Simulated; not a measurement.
## Li_i (6-fold void) in LiNbF6 from one Python script

The cell holds 65 atoms: 9 Li, 8 Nb and 48 F. Its edges and angles: a = 11.121 Å, b = 11.121 Å, c = 11.121 Å, α = 60.0°, β = 60.0°, γ = 60.0°. It derives from LiNbF6 (space group R-3). Nearest the centre at fractional (0.406, 0.406, 0.406): Li65 at 0.00 Å, F21 at 2.13 Å, F35 at 2.13 Å, F12 at 2.13 Å, Nb58 at 2.56 Å, F16 at 2.91 Å, F39 at 2.91 Å, F22 at 2.91 Å.

| Item | Value |
| --- | --- |
| method | plane-wave PAW DFT, PBEsol; Python script: charge states of a defect supercell, host, and levels with image-charge correction and alignment |
| program | unnamed code |
| settings | 1x1x1 shifted 0.25 0.25 0.25 k-mesh, twin task dl-eeea667f4bd17aaa |
| cost | 1 run, 40 min in all on 4 threads of Arm Neoverse V1, shared host (the runs of this entry) |
| notes | Only the listed charges were run, so further levels can’t show. Keep in mind: one k-point off the zone centre stands for the whole zone; PBEsol makes the gap too small and tends to spread out bound carriers; where a gas molecule sets a chemical potential or the host’s formation energy, its binding is uncorrected. |
| gap of the host | 5.45 eV |
| level (plus 1/0) | 5.09 eV from the valence top |
| level (0/minus 1) | 5.45 eV from the valence top, at or inside a band |

Between neighbouring charges the script places (+1/0) at 5.09 eV above the valence top, in a gap of 5.45 eV. (0/−1) falls at or inside a band, where the carrier may not be bound to the defect.

[Hosts, paths, dates, database ids (printed as entryN), source tags and the programs' standing remarks are cut or masked in the printed files.]
